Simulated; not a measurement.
# Bands by layer and vacuum level of the (311) face of bcc Rb (18-atom slab), part 3 of 3

How far below the vacuum do the levels of the (311) face of bcc Rb (18-atom slab) lie, and where along the normal do they sit?

DFT, PBE, plane-wave PAW, default files, scalar-relativistic.

So far. Step 2 (The crystal that the slab is cut from): At the Fermi level the DOS is 0.90 states/eV a cell, and on the broadened curves Rb 5s holds 91 % of the total there. Step 4 (Bands by layer): The largest force component on a free atom is 0.011 eV/Å, so the atoms are at rest for these settings too. At the Fermi level the DOS is 17.85 states/eV a cell, and on the broadened curves Rb 5s holds 90 % of the total there.

### 5. With spin–orbit coupling

This step: DFT, PBE, plane-wave PAW, default files, with spin-orbit coupling.

Spin–orbit coupling splits and shifts levels of heavy atoms, so the bands are solved again with spinors.

The input, input.yaml:

```yaml
crystal:
  lattice:
    - [7.9266670171, 0.0, 0.0]
    - [-11.8900005257, 13.1448901669, 0.0]
    - [0.0, 0.0, 28.364754234]
  atoms:
    - { symbol: Rb, position: [0.2809377337, 0.8539584891, 0.753865676] }
    - { symbol: Rb, position: [0.7121605925, 0.4747737282, 0.7279580206] }
    - { symbol: Rb, position: [0.1329104798, 0.0886069864, 0.6996569808] }
    - { symbol: Rb, position: [0.5689647792, 0.712643186, 0.6710160506] }
    - { symbol: Rb, position: [0.0076176081, 0.3384117387, 0.6428068233] }
    - { symbol: Rb, position: [0.4782964284, 0.9855309522, 0.6007753872] }
    - { symbol: Rb, position: [0.9318181817, 0.6212121211, 0.574474957] }
    - { symbol: Rb, position: [0.3863636365, 0.2575757576, 0.544684974] }
    - { symbol: Rb, position: [0.8409090912, 0.8939393941, 0.514894991] }
    - { symbol: Rb, position: [0.2954545452, 0.5303030301, 0.485105009] }
    - { symbol: Rb, position: [0.75, 0.1666666666, 0.455315026] }
    - { symbol: Rb, position: [0.2045454547, 0.8030303031, 0.425525043] }
    - { symbol: Rb, position: [0.658067208, 0.4387114719, 0.3992246128] }
    - { symbol: Rb, position: [0.1287460283, 0.0858306854, 0.3571931767] }
    - { symbol: Rb, position: [0.5673988572, 0.7115992381, 0.3289839494] }
    - { symbol: Rb, position: [0.0034531567, 0.3356354377, 0.3003430192] }
    - { symbol: Rb, position: [0.424203044, 0.9494686959, 0.2720419794] }
    - { symbol: Rb, position: [0.8554259027, 0.570283935, 0.246134324] }
kpoints:
  mp_grid: { grid: [6, 6, 1] }
  band_path:
    path:
      - [[0.5, 0.0, 0.0], [0.0, 0.0, 0.0], [0.0, 0.5, 0.0]]
      - [[0.5, 0.5, 0.0], [0.0, 0.0, 0.0], [0.5, -0.5, 0.0]]
    npoints: 15
scf:
  occupations: { method: fermi_dirac, width: 0.05 }
  n_extra_bands: 178
hamiltonian:
  xc: pbe
  pseudopotentials: { kind: paw_fr }
output:
  forces: true
  write_potential: true
  volumetric_format: []
  fatbands: true
magnetization:
  noncollinear: true
  spin_orbit: true
```

The run is started by

```sh
> dft run input.yaml --threads 4 --pin off --max-ram 14336MiB --backend cpu --events-out ev --progress --plain --runs-dir out
```

Numbers of over 12 decimals in the logs are rounded to 6 here.

The log of the run:

```text
scf.n_extra_bands = 178 over 162 filled bands (N_el = 162.0): the run solves 340 bands
Engine: dft, aarch64-unknown-linux-gnu
Pseudopotentials: kind: paw_fr
Pseudopotential: Rb, paw_fr, valence charge 9, recommended cutoff 420 eV (normal), Rb.paw#standard-fr
Functional definition: PBE
  parameter kappa = 0.804
  parameter beta = 0.066725
  exchange = pbe_x(kappa = kappa, mu = beta*pi^2/3)
  correlation = pbe_c(beta = beta)
non-collinear run that drives no moment, with spin-orbit: no starting moment large enough to seed its density (crystal.atoms[].spin), no starting occupations that ask for one, no magnetisation constraint and no magnetic field, so the semilocal B_xc is pinned to zero
Crystal: 18 atoms, lattice volume = 2955.470 Å³
Basis set: ecut = 420 eV, 57777 PW (Γ), exchange–correlation on 108×240×384 points (8 copies of the dense FFT grid, shifted against one another)
Bands: 340, of which v1, the nominal top of the filled ones, is band 162 counted from 1 (161 counted from 0)
Symmetry: 4 space group operations + 4 with time reversal
Magnetic group: BNS 12.59 (UNI 66), of the structure as read, at distance tolerance 1.4e-4 Å
k-points: 13 of 36
Projection manifold: j_resolved (fully-relativistic pseudo-atomic orbitals)
Non-local potential: Rb, projectors of the file, l = 0: 3, l = 1: 4, l = 2: 4
PAW form: soft (Blöchl's): semilocal exchange-correlation on the pseudo side does not see the compensation charge
PAW one-centre angular grid: Rb, 110 points (default); XC on 64 Gauss nodes
Initial density: superposition of atomic densities (neutral atoms: chi_scale 0, normalization atom)
Initial wavefunctions: pseudopotential atomic-orbital guess
Functional: x = pbe(κ = 0.804, μ = 0.219515), c = pbe(β = 0.066725)
iter 1 solved again at ethr=2.60e-3 eV; its pass at ethr=1.00e-1 eV (dr2=4.22e0 eV) is discarded
SCF iter   1: F=—  HF=-58820.770736 eV  |F-HF|=—  |Δ(HF+E_count)|=         —  Δρ=2.44e-3  dr2=4.64e0  dr2_m=0.00e0 (ungated)  ethr=2.60e-3  |M|=0.00e0 ∫|m|=0.00e0 μB  |m|>n=0.0e0 m-floor=0.0e0 τ_xc=0.0e0  β_m=1.00  ⟨swp⟩=12.8  Hψ=39783  notcnv=0
preconditioner: auto → LDOS  [metal: Δε(μ)=0.006 eV  Ē_g=3.405 eV  σ=0.050 eV  W_gap=0.03  n_scr=230 (ndim 8)  ℏωp=2.9 eV  f_vac=0.388  D(μ)=18.12/eV (n_scr^D=52)  β→1.0]
spin=Noncollinear: LDOS preconditioning applied to the charge; magnetization (m_x, m_y, m_z) channels mix plain (no charge-response kernel on spin).
iter 2 solved again at ethr=5.67e-5 eV; its pass at ethr=2.60e-3 eV (dr2=9.19e-2 eV) is discarded
SCF iter   2: F=—  HF=-58820.333493 eV  |F-HF|=—  |Δ(HF+E_count)|=   4.37e-1  Δρ=1.49e-3  dr2=1.01e-1  dr2_m=0.00e0 (ungated)  ethr=5.67e-5  |M|=0.00e0 ∫|m|=0.00e0 μB  |m|>n=0.0e0 m-floor=0.0e0 τ_xc=0.0e0  β_m=1.00  ⟨swp⟩=11.3  Hψ=26676  notcnv=2  defer=148
```

The job ended after 44 min (4 threads of Arm Neoverse V2, shared host; peak memory 13 GiB).

The run was cut off at its time limit.

### 6. Density and potential on the grid

This step: DFT, PBE, plane-wave PAW, default files, scalar-relativistic.

The density, the localisation function and the potential are written on the grid, to look at the bonding.

input.yaml: that of step 5 with these lines changed.

```diff
@@ -26,20 +26,13 @@
   mp_grid: { grid: [6, 6, 1] }
-  band_path:
-    path:
-      - [[0.5, 0.0, 0.0], [0.0, 0.0, 0.0], [0.0, 0.5, 0.0]]
-      - [[0.5, 0.5, 0.0], [0.0, 0.0, 0.0], [0.5, -0.5, 0.0]]
-    npoints: 15
 scf:
   occupations: { method: fermi_dirac, width: 0.05 }
-  n_extra_bands: 178
+  n_extra_bands: 14
 hamiltonian:
   xc: pbe
-  pseudopotentials: { kind: paw_fr }
+  pseudopotentials: { kind: paw }
 output:
   forces: true
+  write_density: true
   write_potential: true
-  volumetric_format: []
-  fatbands: true
-magnetization:
-  noncollinear: true
-  spin_orbit: true
+  elf: true
+  volumetric_format: npy
```

The log of the run:

```text
[...]
Crystal: 18 atoms, lattice volume = 2955.470 Å³
Basis set: ecut = 420 eV, 57777 PW (Γ), exchange–correlation on 108×240×384 points (8 copies of the dense FFT grid, shifted against one another)
Bands: 95, of which v1, the nominal top of the filled ones, is band 81 counted from 1 (80 counted from 0)
Symmetry: 4 space group operations
[...]
k-points: 13 of 36
[...]
SCF iter   1: F=—  HF=-58811.214604 eV  |F-HF|=—  |Δ(HF+E_count)|=         —  Δρ=9.78e-4  dr2=1.80e0  ethr=1.77e-3  ⟨swp⟩=15.3  Hψ=6330  notcnv=0
[...]
SCF iter   8: F=-58811.093368 eV  HF=-58811.093368 eV  |F-HF|=6.18e-9  |Δ(HF+E_count)|=   3.69e-8  Δρ=5.43e-7  dr2=2.90e-8  ethr=6.17e-11  ⟨swp⟩=27.0  Hψ=12117  notcnv=0
SCF 1 converged in 8 iterations: F = -58811.093368 eV  dr2 = 2.90e-8
[...]
SCF converged after 8 iterations
Free energy (F): -58811.093368 eV
[...]
Internal energy: -58810.946017 eV  (E = F + TS)
E sigma→0 (E₀):  -58811.019693 eV
Entropy (-TS):   -0.147351 eV (-8.186 meV/atom)
Fermi energy:    0.163158 eV
[...]
--- Forces (eV/Å), atoms counted from 1 ---
  atom   1  Rb     0.00000000    -0.00164924    -0.00063840
  atom   2  Rb     0.00000000    -0.00113803    -0.00150109
  atom   3  Rb    -0.00000000     0.00236028     0.00034912
  atom   4  Rb     0.00000000    -0.00102893    -0.00195290
  atom   5  Rb    -0.00000000     0.01131533     0.00147963
  atom   6  Rb     0.00000000    -0.00802164     0.00189907
  atom   7  Rb    -0.00000000     0.00709656     0.01373968
  atom   8  Rb     0.00000000    -0.00055559     0.03441656
  atom   9  Rb    -0.00000000     0.00133603    -0.01238160
  atom  10  Rb     0.00000000    -0.00133603     0.01238160
  atom  11  Rb    -0.00000000     0.00055559    -0.03441656
  atom  12  Rb     0.00000000    -0.00709656    -0.01373968
  atom  13  Rb    -0.00000000     0.00802164    -0.00189907
  atom  14  Rb     0.00000000    -0.01131533    -0.00147963
  atom  15  Rb    -0.00000000     0.00102893     0.00195290
  atom  16  Rb     0.00000000    -0.00236028    -0.00034912
  atom  17  Rb    -0.00000000     0.00113803     0.00150109
  atom  18  Rb    -0.00000000     0.00164924     0.00063840
  max |Σ_I F_I| component: 2.60e-18 eV/Å
--- Band table (eV; the first three rows and the last of 13) ---
  k-point 0: bands = [... 77 lower, -0.3418, -0.3192, -0.0318, 0.1696, 0.2325, 0.6406, 0.7816, 0.8274, ... 10 higher]
  k-point 1: bands = [... 77 lower, -0.3361, -0.1151, -0.0209, 0.0506, 0.4769, 0.5645, 0.6728, 0.7437, ... 10 higher]
  k-point 2: bands = [... 77 lower, -0.3027, 0.0289, 0.0525, 0.3194, 0.4011, 0.5963, 0.7194, 0.7763, ... 10 higher]
  k-point 12: bands = [... 77 lower, -0.2969, -0.2019, -0.1267, 0.0342, 0.0882, 0.1278, 0.2085, 0.3546, ... 10 higher]
```

Run time: 92 s. Hardware: 4 threads; peak memory 7.1 GiB; 6 min of CPU time.

Valence density in the ca plane at fractional y = 0.086, with atoms of Rb within 0.2 Å of it. It is the smooth field of the valence electrons, not physical close to the nuclei.

Ten steps, logarithmic in the rise over the least value, from '0' (0.0 e/Å³) to '9' (2.0 e/Å³), each cell a mean:
```
43211111111111111111111234443210000000000000
21111111111111111111111112221100000000000000
11111111111111111111111111110000000000000000
11111111111111111111111111000000000000000000
11111122221111111111111110000000000000000000
11111344432111111222211110000000000000000000
11112456543111112333321110000000000000000000
11112466653111112344321110000000000000000000
11112456543111112344321110000000000000000000
11111244432111111233211110000000000000000000
11111122221111111121111110000000000000000000
11111111111111111111111111000000000000000000
11111111111111111111111111110000000000000000
21111111111111111111111112211100000000000000
43211111111111111111111234443210000000000000
76521111111111111111111357775310000000000000
99742111111111111111112579998521000000000000
99852111111111111111113699999631000000000000
99852111111111111111113699999631000000000000
99742111111111111111112589998521000000000000
87521111111111111111111357876310000000000000
```
Columns run along c (16.0 Å, from fractional 0.37 to 0.93 of the cell), rows up along a (7.9 Å). Atoms in or near the plane, at fractional coordinates: Rb at (0.70, 0.13).

Electrostatic potential energy in the ca plane at fractional y = 0.086, with atoms of Rb within 0.2 Å of it. With pseudopotentials it is smooth inside the atoms' cores, unlike the true potential.

Ten even steps from '0' (-20 eV) to '9' (3 eV), each cell a mean:
```
77899999999999999999999887778899999999999999
88999999999999999999999998889999999999999999
99999999999999999999999999999999999999999999
99999999999999999999999999999999999999999999
99999888889999999999999999999999999999999999
99998877788999999888899999999999999999999999
99998765578999998877889999999999999999999999
99998754568899998777889999999999999999999999
99998765578999998877889999999999999999999999
99998877788999998888899999999999999999999999
99999888889999999988999999999999999999999999
99999999999999999999999999999999999999999999
99999999999999999999999999999999999999999999
89999999999999999999999998889999999999999999
77899999999999999999999887778899999999999999
24689999999999999999998863235789999999999999
00478999999999999999998620002689999999999999
00168999999999999999998500000478999999999999
00168999999999999999998500000478999999999999
00378999999999999999998620001689999999999999
24689999999999999999998763125789999999999999
```
Columns run along c (16.0 Å, from fractional 0.37 to 0.93 of the cell; values clipped at the 3rd and 97th percentile), rows up along a (7.9 Å). Atoms in or near the plane, at fractional coordinates: Rb at (0.70, 0.13).

ELF in the ca plane at fractional y = 0.086, with atoms of Rb within 0.2 Å of it. It is the smooth field of the valence electrons, not physical close to the nuclei.

Ten even steps from '0' (0.00) to '9' (0.87), each cell a mean:
```
53100234455444444444310024542100122210000000
00001233334555544444331000000001222110000000
01111111112455543211223210000123332110000000
32211000001245421000012333223334332110000000
54210011100023210000001245554444332110000000
53100245421012100111100135555544322110000000
53101478751001100233200124555443322110000000
53101489862001001344210024555443322110000000
53101478751001101243200124555443322110000000
53100145420012100121100135555443322110000000
54200011100023210000001245555444332110000000
33210000000245421000012333223344332110000000
01111110112455543211222211001123332110000000
00001223334555544433331000000001222110000000
43100234455444444444310024542100122210000000
98510134554432233444200269997310012210000000
89840024543321122343101699899720012210000000
38961024443211112343102797269830001210000000
28961024443211112343102796269830001210000000
89940024543321122343101699899720012210000000
98510134554332223444200279997410012210000000
```
Columns run along c (16.0 Å, from fractional 0.37 to 0.93 of the cell), rows up along a (7.9 Å). Atoms in or near the plane, at fractional coordinates: Rb at (0.70, 0.13).

### 7. Summary of results

| Quantity | Value |
| --- | --- |
| work function | 2.15 eV |

**Reading.** The Fermi level of the (311) face of bcc Rb (18-atom slab) lies 2.15 eV below the vacuum. Only the strongest levels a point were stored, too few to count surface states. At 21.2 eV the valence spectrum has its highest listed peak within 10.8 eV at 0.3 eV (Rb 5s). The shell named is the one with most of the intensity, cross sections included, not always the one with most states there. In the main run, from 1486.7 eV towards hard X-rays the Rb 4s share grows by 19 points, as its cross section falls more slowly with photon energy than those of the shells it gains on.

[Logs are printed without paths, hosts, clocks, repeated set-up lines and the standing remarks that a program may print on its own settings, such as how far it seeks lower states.]

[Hosts, paths, dates, database ids (printed as entryN), source tags and the programs' standing remarks are cut or masked in the printed files.]

[Maps of the electrostatic potential energy from the program leave out the sawtooth potential of an applied field or a dipole correction, so their vacuum need not be flat; work functions include it.]
